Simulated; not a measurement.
# Bands by layer and vacuum level of the (111) face of rock-salt LaSe (12-atom slab), part 2 of 4

Aim: the bands that angle-resolved photoemission would see on the (111) face of rock-salt LaSe (12-atom slab), and the vacuum level.

DFT, PBEsol+U, plane-wave PAW, default files, scalar-relativistic.

So far, work function, upper face (eV): step 3 (relaxing the atoms) 3.30.

## Step 4: Layer-resolved bands, DOS and potential

This is the main run. States are solved along the surface zone's path and weighed by where they lie along the normal, since photoemission sees the top layers.

input.yaml reads:

```yaml
crystal:
  lattice:
    - [4.285067094, 0.0, 0.0]
    - [2.142533547, 3.7109769603, 0.0]
    - [0.0, 0.0, 33.2430844721]
  atoms:
    - { symbol: La, position: [0.0, 0.0, 0.7878379515] }
    - { symbol: Se, position: [0.6666666667, 0.6666666667, 0.7381882822] }
    - { symbol: La, position: [0.3333333333, 0.3333333333, 0.6867052314] }
    - { symbol: Se, position: [0.0, 0.0, 0.632248421] }
    - { symbol: La, position: [0.6666666667, 0.6666666667, 0.5780444295] }
    - { symbol: Se, position: [0.3333333333, 0.3333333333, 0.5263324148] }
    - { symbol: La, position: [0.0, 0.0, 0.4735974364] }
    - { symbol: Se, position: [0.6666666667, 0.6666666667, 0.421064576] }
    - { symbol: La, position: [0.3333333333, 0.3333333333, 0.36844096] }
    - { symbol: Se, position: [0.0, 0.0, 0.315817344] }
    - { symbol: La, position: [0.6666666667, 0.6666666667, 0.263193727] }
    - { symbol: Se, position: [0.3333333333, 0.3333333333, 0.210570111] }
kpoints:
  mp_grid: { grid: [6, 6, 1] }
scf:
  occupations: { method: fermi_dirac, width: 0.02 }
  n_extra_bands: 19
hamiltonian:
  xc: pbesol
  pseudopotentials: { kind: paw }
  hubbard:
    projectors: ortho-atomic
    sites: [{ species: La, l: f, u_eff: 6 }]
output:
  forces: true
  write_potential: true
  volumetric_format: []
  dos:
    projected: true
    de: 0.05
    e_range: [-30, 12]
    method: { smearing: { sigma: 0.12, scheme: gaussian } }
  eigenstates:
    kpoints:
      - [-0.33333333, 0.33333333, 0.0]
      - [-0.375, 0.3125, 0.0]
      - [-0.41666667, 0.29166667, 0.0]
      - [-0.45833333, 0.27083333, 0.0]
      - [0.5, 0.25, 0.0]
      - [0.45833333, 0.22916667, 0.0]
      # [... 30 more points ...]
      - [-0.375, 0.25, 0.0]
      - [-0.35416667, 0.29166667, 0.0]
    e_range: [-8.0, 6.0]
    unfold:
      supercell_matrix: [[1, 0, 0], [0, 1, 0], [0, 0, 1]]
      layers:
        axis: 3
        edges: [0.090244, 0.289506, 0.423811, 0.574597, 0.712445, 0.908163]
efield:
  axis: 3
  dipole_correction: true
```

Started as:

```sh
dft run input.yaml --threads 4 --pin off --max-ram 14336MiB --backend cpu --events-out ev --progress --plain --runs-dir out
```

Numbers of over 12 decimals in the logs are rounded to 6 here.

What it wrote:

```text
[...]
Crystal: 12 atoms, lattice volume = 528.624 Å³
Basis set: ecut = 420 eV, 10293 PW (Γ), exchange–correlation on 60×60×450 points (8 copies of the dense FFT grid, shifted against one another)
Bands: 100, of which v1, the nominal top of the filled ones, is band 81 counted from 1 (80 counted from 0)
Symmetry: 6 space group operations
[...]
k-points: 7 of 36 (time reversal used)
[...]
SCF iter   1: F=—  HF=-69534.313615 eV  |F-HF|=—  |Δ(HF+E_count)|=         —  Δρ=2.29e-2  dr2=3.24e1  ethr=3.10e-3  p=-0.000 e·Å  D=-3.25e-7 V/Å  ΔV_dip=0.00 eV  dr2_dipole=4.08e1  V_vac-E_F(+/−)=5.87/5.87 eV  ⟨swp⟩=9.6  Hψ=2990  notcnv=0  defer=6
[...]
SCF iter  16: F=-69531.639565 eV  HF=-69531.639565 eV  |F-HF|=9.36e-9  |Δ(HF+E_count)|=   4.69e-9  Δρ=1.44e-6  dr2=2.25e-8  ethr=6.17e-11  p=0.250 e·Å  D=8.56e-2 V/Å  ΔV_dip=-2.85 eV  dr2_dipole=4.60e-11  V_vac-E_F(+/−)=3.30/6.15 eV  ⟨swp⟩=31.7  Hψ=7569  notcnv=0
[...]
SCF 1 converged in 16 iterations: F = -69531.639565 eV  dr2 = 2.25e-8
[...]
efield: sawtooth ramp at fractional position 0.9492 (kept from the solve that this one continues, or follows in the run), width 0.1000; the density the first Hamiltonian is built on has a dipole p = 0.250 e·Å; the dipole correction subtracts the counter field D = 8.56e-2 V/Å, which shifts the + side's vacuum level by -2.85 eV against the − side's; the planar-averaged density in the ramp window peaks in size at 2.6e-4 e/Å³
[...]
SCF converged after 16 iterations
Free energy (F): -69531.639565 eV
[...]
Internal energy: -69531.629836 eV  (E = F + TS)
E sigma→0 (E₀):  -69531.634700 eV
Entropy (-TS):   -0.009729 eV (-0.811 meV/atom)
Fermi energy:    5.896224 eV
Dipole field:    D = 0.085614 V/Å  (p = 0.250111 e·Å, saw-weighted, corrected)
Work function:   Φ+ = 3.2980 eV (in doubt: plateau slope 3.1e-2 eV/Å)   Φ− = 6.1493 eV
[...]
--- Forces (eV/Å), atoms counted from 1 ---
  atom   1  La     0.00000000     0.00000000     0.00172062
  atom   2  Se    -0.00000000    -0.00000000    -0.00136772
  atom   3  La     0.00000000     0.00000000    -0.00128678
  atom   4  Se    -0.00000000     0.00000000    -0.00015002
  atom   5  La    -0.00000000    -0.00000000     0.00185875
  atom   6  Se     0.00000000     0.00000000     0.00125208
  atom   7  La    -0.00000000    -0.00000000    -0.00170433
  atom   8  Se    -0.00000000     0.00000000    -0.05744311
  atom   9  La     0.00000000     0.00000000     0.42274738
  atom  10  Se     0.00000000    -0.00000000     0.39947426
  atom  11  La    -0.00000000    -0.00000000    -2.28263482
  atom  12  Se     0.00000000     0.00000000     1.51728894
  max |Σ_I F_I| component: 2.45e-4 eV/Å
--- Band table (eV; the first three rows and the last of 7) ---
  k-point 0: bands = [... 77 lower, 5.0454, 5.2082, 5.7454, 5.7883, 5.7883, 5.9282, 6.1087, 6.1087, ... 15 higher]
  k-point 1: bands = [... 77 lower, 4.9846, 5.0839, 5.3524, 5.5119, 5.9805, 6.1851, 6.2090, 6.3188, ... 15 higher]
  k-point 2: bands = [... 77 lower, 4.5591, 4.9137, 4.9637, 5.5743, 5.8210, 6.4075, 6.7743, 7.0757, ... 15 higher]
  k-point 6: bands = [... 77 lower, 4.6881, 5.8018, 5.9536, 6.2477, 6.3669, 6.3769, 6.6634, 6.9628, ... 15 higher]
Occupation matrices written to <dir>
```

Run time: 2.3 min. Hardware: 4 threads of Arm Neoverse V1, shared host; peak memory 3.5 GiB.

Numbers from this step:

```
smearing term TS                               : 0.009729 eV
Fermi energy                                   : 5.896 eV
zero of energy                                 : Fermi level
share of occupied states in no projected shell : 0.0035 of the occupied states in the window
DOS at the Fermi level                         : 7.318 states/eV/cell
work function, upper face                      : 3.306 eV
work function, lower face                      : 6.148 eV
```

A(k,E), total over k along the path and E. Zero: Fermi level.

Ten even steps from '0' (0.1 eV⁻¹) to '9' (11.0 eV⁻¹), each cell a mean:
```
344345777666566677667532235443
443233577777777776664322233444
443222235667777666532111112344
433333334566666654222222222234
344333333457776432222111112233
012334444443333333222111111211
111223333333333444333222233211
222222211111111112332222233222
111111111111001111122222221111
000000000000000000000111100000
000000000000110000000000000000
000000011234444322111122110000
222334566654445555554444543222
999998876555555566666666678999
778776566666666666667777778887
655445554333333334543333333456
122222222222222222222222222221
000000000011111100000111110000
000000000000000000000000000000
000000000000000000000000000000
000000000000000000000000000000
000000000000000000000000000000
```
Columns: k along the path (Å⁻¹) from 0 to 2.31; rows upwards: E (eV) from -7.7 to 1.89.

A(k,E), top over k along the path and E. Zero: Fermi level.

Values in eV⁻¹, 12 rows by 16 columns, each cell a mean:
```
1.14 1.05 1.12 1.69 1.70 1.75 1.85 1.80 1.64 1.52 1.81 1.51 1.28 1.09 1.11 1.13
0.96 1.01 0.94 0.87 1.40 1.72 1.73 1.74 1.72 1.60 1.03 0.90 1.12 1.18 1.14 0.98
1.77 1.45 1.23 1.35 1.38 1.50 1.56 1.55 1.36 1.19 1.22 0.99 0.66 0.76 1.12 1.71
0.21 0.44 0.78 0.88 0.90 0.87 0.88 0.88 0.91 0.77 0.48 0.37 0.35 0.41 0.56 0.25
0.07 0.07 0.09 0.10 0.10 0.11 0.11 0.11 0.11 0.16 0.28 0.35 0.36 0.31 0.11 0.07
0.06 0.06 0.07 0.07 0.08 0.10 0.11 0.11 0.09 0.08 0.09 0.10 0.11 0.08 0.07 0.06
0.15 0.16 0.20 0.28 0.41 0.52 0.56 0.55 0.47 0.39 0.36 0.38 0.39 0.31 0.19 0.15
1.51 1.57 1.58 1.45 1.39 1.38 1.36 1.37 1.39 1.37 1.47 1.48 1.46 1.54 1.61 1.52
1.17 1.07 1.03 1.10 1.01 0.83 0.74 0.76 0.89 1.04 0.93 0.83 0.80 0.84 0.97 1.15
0.12 0.14 0.14 0.12 0.15 0.22 0.27 0.26 0.19 0.15 0.19 0.27 0.31 0.27 0.18 0.12
0.04 0.04 0.04 0.04 0.04 0.04 0.04 0.04 0.04 0.04 0.04 0.04 0.04 0.04 0.04 0.04
0.02 0.02 0.02 0.02 0.02 0.02 0.02 0.02 0.02 0.02 0.02 0.02 0.02 0.02 0.02 0.02
```
Columns: k along the path (Å⁻¹) from 0 to 2.31; rows upwards: E (eV) from -7.7 to 1.89.

A(k,E), middle over k along the path and E. Zero: Fermi level.

Values in eV⁻¹, 12 rows by 16 columns, each cell a mean:
```
1.10 1.17 1.16 1.87 2.23 2.03 2.00 1.99 2.10 1.99 1.73 1.13 0.59 0.96 1.31 1.05
1.35 0.67 0.62 0.75 1.43 1.92 1.90 1.93 1.80 1.56 0.92 0.45 0.34 0.41 0.86 1.50
0.74 1.07 1.00 0.96 1.08 1.56 1.93 1.82 1.24 0.58 0.35 0.27 0.26 0.30 0.45 0.60
0.09 0.19 0.41 0.55 0.51 0.35 0.30 0.32 0.51 0.54 0.39 0.37 0.37 0.41 0.43 0.12
0.06 0.07 0.09 0.10 0.11 0.12 0.13 0.13 0.12 0.24 0.42 0.46 0.45 0.37 0.11 0.06
0.08 0.09 0.10 0.11 0.14 0.20 0.28 0.25 0.18 0.15 0.16 0.20 0.23 0.15 0.09 0.08
0.31 0.37 0.55 0.88 1.28 1.46 1.46 1.47 1.38 1.15 1.04 1.03 1.04 0.88 0.47 0.32
2.72 2.65 2.53 2.20 1.89 1.69 1.51 1.58 1.80 1.88 2.01 2.03 1.95 2.22 2.71 2.74
1.77 1.69 1.65 1.69 1.42 1.15 1.20 1.17 1.21 1.59 1.47 1.28 1.33 1.27 1.39 1.74
0.23 0.31 0.30 0.24 0.38 0.58 0.60 0.60 0.53 0.36 0.46 0.61 0.63 0.61 0.45 0.24
0.06 0.06 0.06 0.06 0.06 0.07 0.08 0.08 0.07 0.06 0.06 0.08 0.09 0.08 0.06 0.06
0.03 0.03 0.03 0.03 0.03 0.03 0.03 0.03 0.03 0.03 0.03 0.03 0.03 0.03 0.03 0.03
```
Columns: k along the path (Å⁻¹) from 0 to 2.31; rows upwards: E (eV) from -7.7 to 1.89.

A(k,E), bottom over k along the path and E. Zero: Fermi level.

Ten even steps from '0' (0.01 eV⁻¹) to '9' (2.61 eV⁻¹), each cell a mean:
```
111111122222222222211100001111
111111111222222211110011100111
000000011111111111100000000000
000011111111111110001111100000
000000011111111101100000000000
000111111222322221112222211100
344556678999999998777777765443
999877665445554445665555567899
665555555432222345555555555566
222221110000000000111122222222
000000000000000000000000000000
000000000001110000000000000000
000111111111111111111111111100
111111111111111111111111111111
000001110000000001110000000000
000000000000000000000000000000
000000000000000000000000000000
000000000000000000000000000000
000000000000000000000000000000
000000000000000000000000000000
000000000000000000000000000000
000000000000000000000000000000
```
Columns: k along the path (Å⁻¹) from 0 to 2.31; rows upwards: E (eV) from -7.7 to 1.89.

Peaks of A(k,E) at the labelled points: for each region the eleven nearest the zero at most, each over 6 % of that point's highest, and the highest may be left out; weight and spread sum the levels within three half widths or 0.3 eV, so near peaks share levels. Peaks of the spectral function, the first 40 of 95 rows:

| point | weight on | E (eV) | A (1/eV) | weight near the peak | rms spread of levels (eV) |
| --- | --- | --- | --- | --- | --- |
| K | total | -1.9 | 2.563 | 1 | 0 |
| K | total | -1.26 | 4.18 | 2 | 0.051 |
| K | total | 0.04 | 4.552 | 5 | 0.231 |
| K | total | 0.46 | 6.975 | 5 | 0.229 |
| K | total | 0.76 | 4.789 | 6 | 0.288 |
| K | total | 1.08 | 6.497 | 4 | 0.179 |
| K | total | 1.56 | 5.579 | 3 | 0.15 |
| K | top | -4.96 | 1.375 | 1.291 | 0.179 |
| K | top | -4.6 | 2.145 | 2.057 | 0.298 |
| K | top | -4.18 | 2.499 | 2.023 | 0.22 |
| K | top | -0.04 | 3.079 | 1.928 | 0.134 |
| K | top | 0.78 | 0.897 | 0.773 | 0.293 |
| K | top | 1.1 | 1.155 | 1.125 | 0.276 |
| K | top | 1.26 | 1.188 | 1.05 | 0.211 |
| K | top | 1.54 | 1.402 | 0.764 | 0.14 |
| K | middle | -4.96 | 3.215 | 1.541 | 0.053 |
| K | middle | -4.18 | 4.322 | 2.783 | 0.119 |
| K | middle | 0.46 | 2.838 | 1.657 | 0.137 |
| K | middle | 1.24 | 1.15 | 0.901 | 0.223 |
| K | middle | 1.6 | 1.169 | 0.942 | 0.302 |
| K | bottom | -4.42 | 0.284 | 0.17 | 0.253 |
| K | bottom | -3.88 | 0.729 | 0.359 | 0.085 |
| K | bottom | -1.9 | 2.286 | 0.978 | 0 |
| K | bottom | -1.26 | 3.777 | 1.926 | 0.051 |
| K | bottom | 1.58 | 0.452 | 0.222 | 0.146 |
| Γ | total | -4.38 | 7.042 | 8 | 0.285 |
| Γ | total | -4 | 7.815 | 5 | 0.179 |
| Γ | total | -3.46 | 6.371 | 5 | 0.18 |
| Γ | total | -3.1 | 6.02 | 5 | 0.18 |
| Γ | total | -1.5 | 2.772 | 1 | 0 |
| Γ | total | -0.82 | 6.084 | 3 | 0.077 |
| Γ | total | -0.1 | 9.221 | 7 | 0.174 |
| Γ | total | 0.22 | 8.879 | 7 | 0.174 |
| Γ | total | 0.74 | 10.16 | 7 | 0.238 |
| Γ | total | 1.42 | 10.57 | 6 | 0.12 |
| Γ | top | -5.7 | 0.305 | 0.332 | 0.177 |
| Γ | top | -5.32 | 0.659 | 0.332 | 0.177 |
| Γ | top | -4.36 | 1.982 | 1.745 | 0.258 |
| Γ | top | -4.02 | 1.56 | 1.313 | 0.18 |
| Γ | top | -3.48 | 0.828 | 0.463 | 0.175 |

The DOS has structure finer than the step of the table below, so its rows give means over 1 eV, whole bins alone (the curve runs from -20.0 to 1.68 eV). Peaks (eV: height): total -17.4: 54.1, -16.6: 13.7, -13.6: 15.0, -4.3: 23.3; Se 4p -4.9: 7.56, -4.2: 16.5, -1.8: 3.65, -1.0: 6.55; La 5d -13.6: 1.53, -4.3: 5.72; La 6s -13.6: 0.840, -4.9: 1.46, -0.5: 0.812, 1.4: 0.912; Se 4s -18.0: 1.65, -13.6: 10.8, -11.0: 6.56.

Table of DOS by E, zero at the Fermi level; means over each step; 7 of 8 lines; values in states/eV/cell:

| E (eV) | total | Se 4p | La 5d | La 6s | Se 4s | La 6p | La 4f |
| --- | --- | --- | --- | --- | --- | --- | --- |
| -19 | 0.00115 | 0 | 0 | 8.4e-6 | 1.5e-4 | 0 | 8.4e-7 |
| -18 | 19.1 | 0.424 | 0.235 | 0.235 | 0.712 | 0 | 0.00561 |
| -17 | 16.2 | 0.285 | 0.0860 | 0.0465 | 0.135 | 0 | 0.00314 |
| -16 | 0.699 | 0.0105 | 0.00214 | 8.4e-4 | 0.00152 | 0 | 1.2e-4 |
| -15 | 3.2e-4 | 0 | 0 | 9.4e-5 | 2.1e-4 | 8.9e-6 | 0 |
| -14 | 5.63 | 0.00543 | 0.632 | 0.373 | 4.05 | 0.558 | 0.0164 |
| -13 | 4.37 | 0.00328 | 0.329 | 0.169 | 3.26 | 0.579 | 0.0208 |
| -12 | 1.0e-4 | 0 | 0 | 9.5e-6 | 8.4e-5 | 3.5e-6 | 0 |
| -11 | 2.00 | 0.00210 | 0.133 | 0.0902 | 1.70 | 0.0656 | 0.00481 |
| -10 | 0 | 0 | 0 | 0 | 0 | 0 | 0 |
| -9 | 0 | 0 | 0 | 0 | 0 | 0 | 0 |
| -8 | 0 | 0 | 0 | 0 | 0 | 0 | 0 |
| -7 | 0 | 0 | 0 | 0 | 0 | 0 | 0 |
| -6 | 0.536 | 0.311 | 0.127 | 0.0901 | 0.00186 | 0.00458 | 0.00128 |
| -5 | 9.14 | 5.88 | 2.03 | 0.970 | 0.0435 | 0.151 | 0.0512 |
| -4 | 18.2 | 13.1 | 4.00 | 0.262 | 0.0731 | 0.546 | 0.175 |
| -3 | 2.08 | 1.69 | 0.266 | 0.0100 | 0.00445 | 0.0514 | 0.0585 |
| -2 | 2.60 | 1.43 | 1.05 | 0.0368 | 0.0102 | 0.0285 | 0.0143 |
| -1 | 7.05 | 3.20 | 3.19 | 0.308 | 0.0653 | 0.0498 | 0.113 |
| 0 | 6.65 | 0.600 | 5.02 | 0.465 | 0.0454 | 0.0208 | 0.204 |
| 1 | 9.15 | 0.690 | 6.88 | 0.462 | 0.153 | 0.0153 | 0.497 |

Simulated valence spectra by photon energy, shown to 13 eV, since a deeper line would dwarf them at some energies; the 100 % can be that line's tail at the edge; this run's widths, added to any smearing of the DOS itself: Gaussian 0.1 eV, Lorentzian 0.2 eV plus 0.03 an eV of depth. Intensity against binding energy, zero at the Fermi level; values in % of the maximum within 13 eV:

| binding energy (eV) | 21.2 eV | 150 eV | 1253.6 eV | 1486.7 eV | 8047.8 eV |
| --- | --- | --- | --- | --- | --- |
| -1 | 0.988 | 0.970 | 1.15 | 1.16 | 1.57 |
| 0 | 18.5 | 15.0 | 15.6 | 15.2 | 13.1 |
| 1 | 28.9 | 18.1 | 32.3 | 32.7 | 35.8 |
| 2 | 8.84 | 4.64 | 12.0 | 12.4 | 15.0 |
| 3 | 10.8 | 12.9 | 12.1 | 12.2 | 13.3 |
| 4 | 88.2 | 89.4 | 91.7 | 91.9 | 93.6 |
| 5 | 45.3 | 45.9 | 46.8 | 46.9 | 52.2 |
| 6 | 5.47 | 5.67 | 6.21 | 6.27 | 8.11 |
| 7 | 1.41 | 1.94 | 2.15 | 2.21 | 3.97 |
| 8 | 0.703 | 1.41 | 1.63 | 1.71 | 4.01 |
| 9 | 0.431 | 1.43 | 1.71 | 1.83 | 5.22 |
| 10 | 0.307 | 1.93 | 2.50 | 2.73 | 9.56 |
| 11 | 0.468 | 5.78 | 11.8 | 13.3 | 63.5 |
| 12 | - | 6.18 | 5.92 | 6.45 | 23.1 |

Maxima picked by a test of local sharpness, so broad peaks and shoulders can be missing; peaks within 0.45 eV of a curve's cut are left out. Valence peaks, by row:

| photon energy (eV) | binding energy (eV) | height (% of the maximum within 13 eV) | main shell | its share (%) |
| --- | --- | --- | --- | --- |
| 21.2 | 4.25 | 100 | Se 4p | 73.67 |
| 21.2 | 0.65 | 31.52 | La 5d | 86.55 |
| 150 | 17.6 | 159.9 | La 5p | 93.74 |
| 150 | 13.6 | 96.62 | Se 4s | 92.43 |
| 150 | 11.1 | 6 | Se 4s | 81.89 |
| 150 | 4.25 | 100 | Se 4p | 75.2 |
| 150 | 0.6 | 27.35 | La 4f | 58.34 |
| 1254 | 17.55 | 281.2 | La 5p | 97.33 |
| 1254 | 13.55 | 62.2 | Se 4s | 86.45 |
| 1254 | 11.05 | 12.24 | Se 4s | 83.01 |
| 1254 | 4.2 | 100 | Se 4p | 75.64 |
| 1254 | 1 | 32.69 | La 5d | 52.52 |
| 1487 | 17.55 | 305.9 | La 5p | 97.44 |
| 1487 | 13.55 | 66.88 | Se 4s | 86.93 |
| 1487 | 11.05 | 13.83 | Se 4s | 83.91 |
| 1487 | 4.2 | 100 | Se 4p | 76.04 |
| 1487 | 1 | 33.13 | La 5d | 50.89 |
| 8048 | 17.55 | 844.8 | La 5p | 97.66 |
| 8048 | 13.55 | 233.7 | Se 4s | 92.5 |
| 8048 | 11.05 | 65.91 | Se 4s | 91.95 |
| 8048 | 4.2 | 100 | Se 4p | 78.51 |
| 8048 | 1.8 | 19.79 | Se 4p | 63.27 |
| 8048 | 1 | 36.33 | Se 4p | 57.12 |

From the Fermi level. Table of planar mean, electrostatic potential by z:

z (Å), planar mean, electrostatic potential (eV) and a bar from the least value:
```
        0       4.75 ###########################
        1       5.61 #############################
        2       6.15 ##############################
        3       6.15 ##############################
        4       6.14 ##############################
        5       6.07 ##############################
        6       4.44 ###########################
        7      -0.38 ##################
        8      -4.03 ###########
        9      -8.72 ##
       10      -3.83 ###########
       11      -3.91 ###########
       12      -9.40 
       13      -5.65 #######
       14      -3.37 ############
       15      -5.79 #######
       16      -9.36 
       17      -3.95 ###########
       18      -4.16 ##########
       19      -9.57 
       20      -5.31 ########
       21      -3.27 ############
       22      -4.78 #########
       23      -9.51 
       24      -4.27 ##########
       25      -4.35 ##########
       26      -9.39 
       27      -3.95 ###########
       28       1.95 ######################
       29       3.06 ########################
       30       3.27 #########################
       31       3.30 #########################
       32       3.69 #########################
       33       4.54 ###########################
```

Shapes are the site's partial DOS without matrix elements, which overweights lines from ligand s bands. Intensity against emission energy less the core level's binding energy, zero at the Fermi level; read off at these points; values in % of the unpolarised maximum:

| emission energy less the core level's binding energy (eV) | Se K-beta valence | Se K-beta valence, E along x | Se K-beta valence, E along y | Se K-beta valence, E along z | Se L3-N1 |
| --- | --- | --- | --- | --- | --- |
| -20.0 | 1.70 | 1.71 | 1.71 | 1.69 | 3.22 |
| -19.0 | 2.63 | 2.64 | 2.64 | 2.61 | 6.83 |
| -18.0 | 3.91 | 3.92 | 3.92 | 3.89 | 13.3 |
| -17.0 | 4.06 | 4.06 | 4.06 | 4.04 | 11.9 |
| -16.0 | 3.17 | 3.18 | 3.18 | 3.14 | 13.1 |
| -15.0 | 2.64 | 2.65 | 2.65 | 2.62 | 28.9 |
| -14.0 | 2.62 | 2.63 | 2.63 | 2.61 | 83.5 |
| -13.0 | 2.92 | 2.92 | 2.92 | 2.91 | 80.7 |
| -12.0 | 3.48 | 3.49 | 3.49 | 3.47 | 36.1 |
| -11.0 | 4.40 | 4.41 | 4.41 | 4.39 | 34.3 |
| -10.0 | 5.89 | 5.90 | 5.90 | 5.86 | 14.8 |
| -9.0 | 8.41 | 8.42 | 8.42 | 8.37 | 6.16 |
| -8.0 | 13.1 | 13.1 | 13.1 | 13.0 | 3.54 |
| -7.0 | 23.0 | 23.1 | 23.1 | 22.8 | 2.44 |
| -6.0 | 45.4 | 45.5 | 45.5 | 45.0 | 2.09 |
| -5.0 | 82.3 | 82.5 | 82.5 | 81.9 | 2.47 |
| -4.1 | 99.8 | 99.6 | 99.6 | 100 | 2.57 |
| -4.0 | 99.1 | 98.9 | 98.9 | 99.5 | 2.51 |
| -3.0 | 71.6 | 71.4 | 71.4 | 71.9 | 1.51 |
| -2.0 | 49.5 | 49.2 | 49.2 | 49.9 | 1.45 |
| -1.0 | 39.0 | 39.0 | 39.0 | 38.7 | 1.89 |
| 0.0 | 23.7 | 23.9 | 23.9 | 23.2 | 1.16 |
| 1.0 | 13.0 | 13.0 | 13.0 | 12.8 | 0.596 |

The spectra weight each projected shell by its atomic cross section (Dirac–Hartree–Slater) and angular factor, for linear light with the analyser at 0° from the polarisation. Broadening, on top of any smearing of the DOS itself: a Gaussian of 0.1 eV and a Lorentzian of 0.2 eV plus 0.03 times the binding energy (full widths), Fermi edge at 300 K. Each atom is damped by exp[−depth/(λ cos θ)], θ = 30° from the normal, λ from the universal curve. Curves are cut 10 eV under the photon energy, above any shell that the free atom's threshold puts out of reach, or at the lower edge of the window: 11.2 eV at 21.2 eV, 20.1 eV at 150 eV, 20.1 eV at 1253.6 eV, 20.1 eV at 1486.7 eV and 20.1 eV at 8047.8 eV. Dipole terms alone, which is rough above 3 keV; no background, satellites or final-state effects.

How the area divides among the shells (%):

| shell | 21.2 eV | 150 eV | 1253.6 eV | 1486.7 eV | 8047.8 eV |
| --- | --- | --- | --- | --- | --- |
| La 5p | 0.0 | 39.8 | 58.1 | 59.6 | 68.9 |
| La 5d | 38.7 | 1.8 | 9.7 | 9.0 | 2.3 |
| La 4f | 0.2 | 10.9 | 0.5 | 0.4 | 0.0 |
| Se 4s | 0.0 | 23.6 | 12.0 | 12.2 | 19.4 |
| Se 4p | 61.0 | 22.2 | 19.0 | 18.1 | 8.0 |

Regions along c: top from 23.7 to 30.2 Å, middle from 14.1 to 19.1 Å, bottom from 3.0 to 9.6 Å.

States with weight above 0.08 nearest the zero at Γ of the zone, within the window kept, -5.7 to 2.0 eV (levels that the program groups as degenerate share a row):

| E (eV) | weight, total | weight, top | weight, middle | weight, bottom |
| --- | --- | --- | --- | --- |
| -0.85 | 2.00 | 0.00 | 0.04 | 1.78 |
| -0.69 | 1.00 | 0.82 | 0.03 | 0.00 |
| -0.15 | 1.00 | 0.22 | 0.34 | 0.01 |
| -0.11 | 2.00 | 0.22 | 0.82 | 0.02 |
| 0.03 | 1.00 | 0.28 | 0.29 | 0.02 |
| 0.21 | 2.00 | 0.55 | 0.37 | 0.05 |
| 0.31 | 1.00 | 0.24 | 0.22 | 0.04 |
| 0.69 | 2.00 | 0.40 | 0.43 | 0.13 |
| 0.73 | 1.00 | 0.24 | 0.17 | 0.07 |
| 0.86 | 2.00 | 0.46 | 0.56 | 0.03 |

The largest force component on a free atom is 0.002 eV/Å, so the atoms are at rest for these settings too. At the Fermi level the DOS is 7.32 states/eV a cell, and on the broadened curves La 5d holds 73 % of the total there.

(Continued in part 3 of 4.)

[Logs are printed without paths, hosts, clocks, repeated set-up lines and the standing remarks that a program may print on its own settings, such as how far it seeks lower states.]

[Hosts, paths, dates, database ids (printed as entryN), source tags and the programs' standing remarks are cut or masked in the printed files.]

[Maps of the electrostatic potential energy from the program leave out the sawtooth potential of an applied field or a dipole correction, so their vacuum need not be flat; work functions include it.]
